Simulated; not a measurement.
Records of electronic-structure calculations.

### CsSn2Br5 (I4/mcm):H_i (−1), local modes and isotope shifts

The cell holds 65 atoms: 8 Cs, 16 Sn, 40 Br and 1 H. Cell: a = 11.692 Å, b = 11.692 Å, c = 15.521 Å, α = 90.0°, β = 90.0°, γ = 90.0°. It derives from CsSn2Br5 (space group I4/mcm). Nearest the centre at fractional (0.533, 0.628, 0.500): H65 at 0.41 Å, Sn24 at 1.67 Å, Br52 at 2.10 Å, Br58 at 2.76 Å, Br34 at 2.78 Å, Sn18 at 3.17 Å, Br48 at 3.24 Å, Br44 at 3.27 Å. The cell carries charge −1.

| Quantity | Value |
| --- | --- |
| method | plane-wave PAW DFT, PBEsol; finite-displacement force constants among the atoms nearest to a defect, the others at rest |
| program | unnamed code |
| settings | cutoff 420 eV, 1×1×1 k-mesh, smearing width 0.01 eV, sites displaced 8, cell from the host's, relaxed in a run of its own |
| cost | 1 run, 9 min in all on 8 threads of Arm Neoverse V2, shared host (the runs of this entry) |
| notes | The cell carries charge −1 in a uniform background. One k-point samples the zone, so gaps and level spacings can miss the band edges. Limits: harmonic modes at zero temperature, the far atoms held, one cell of 65 atoms sampled at the zone centre, and PBEsol’s own bond lengths, which move frequencies by a few per cent. |
| atoms displaced | 8 |
| highest modes | 1849, 560, 462, 171 cm⁻¹ |
| highest mode lies on | H65, share 0.99 |

The highest mode among the displaced atoms lies at 1849 cm⁻¹, with a share of 0.99 on H65. More than 3 % above the host's highest zone-centre mode (176 cm⁻¹, from a linear-response run of the host's unit cell, which may be at another functional or a lower cutoff, so it is good to some per cent) lie 1849 cm⁻¹ (H65), 560 cm⁻¹ (H65), 462 cm⁻¹ (H65). A mode above the host's spectrum can't spread into the crystal, and holding atoms can only lower the highest mode, so that one is local unless the host has higher modes off the zone centre.

### CsSn2Br5 (I4/mcm):H_i (0), local modes and isotope shifts

The cell holds 65 atoms: 8 Cs, 16 Sn, 40 Br and 1 H. Its edges and angles: a = 11.692 Å, b = 11.692 Å, c = 15.521 Å, α = 90.0°, β = 90.0°, γ = 90.0°. It derives from CsSn2Br5 (space group I4/mcm). Nearest the centre at fractional (0.533, 0.628, 0.500): H65 at 1.42 Å, Br52 at 1.53 Å, Sn24 at 2.12 Å, Br34 at 2.83 Å, Br58 at 2.83 Å, Br44 at 3.46 Å, Br48 at 3.46 Å, Sn15 at 3.47 Å.

- method: plane-wave PAW DFT, PBEsol; finite-displacement force constants among the atoms nearest to a defect, the others at rest
- program: unnamed code
- settings: cutoff 420 eV, 1×1×1 k-mesh, smearing width 0.01 eV, sites displaced 8, cell from the host's, relaxed in a run of its own
- cost: 1 run, 15 min in all on 8 threads of Arm Neoverse V2, shared host (the runs of this entry)
- notes: The run is spin-polarised, with a total moment of 1.00 μB a cell (absolute 1.07). One k-point samples the zone, so gaps and level spacings can miss the band edges. Limits: harmonic modes at zero temperature, the far atoms held, one cell of 65 atoms sampled at the zone centre, and PBEsol’s own bond lengths, which move frequencies by a few per cent.
- atoms displaced: 8
- highest modes: 1592, 356, 344, 144 cm⁻¹
- highest mode lies on: H65, share 0.99

The highest mode among the displaced atoms lies at 1592 cm⁻¹, with a share of 0.99 on H65. More than 3 % above the host's highest zone-centre mode (176 cm⁻¹, from a linear-response run of the host's unit cell, which may be at another functional or a lower cutoff, so it is good to some per cent) lie 1592 cm⁻¹ (H65), 356 cm⁻¹ (H65), 344 cm⁻¹ (H65). A mode above the host's spectrum can't spread into the crystal, and holding atoms can only lower the highest mode, so that one is local unless the host has higher modes off the zone centre.

[Hosts, paths, dates, database ids (printed as entryN), source tags and the programs' standing remarks are cut or masked in the printed files.]
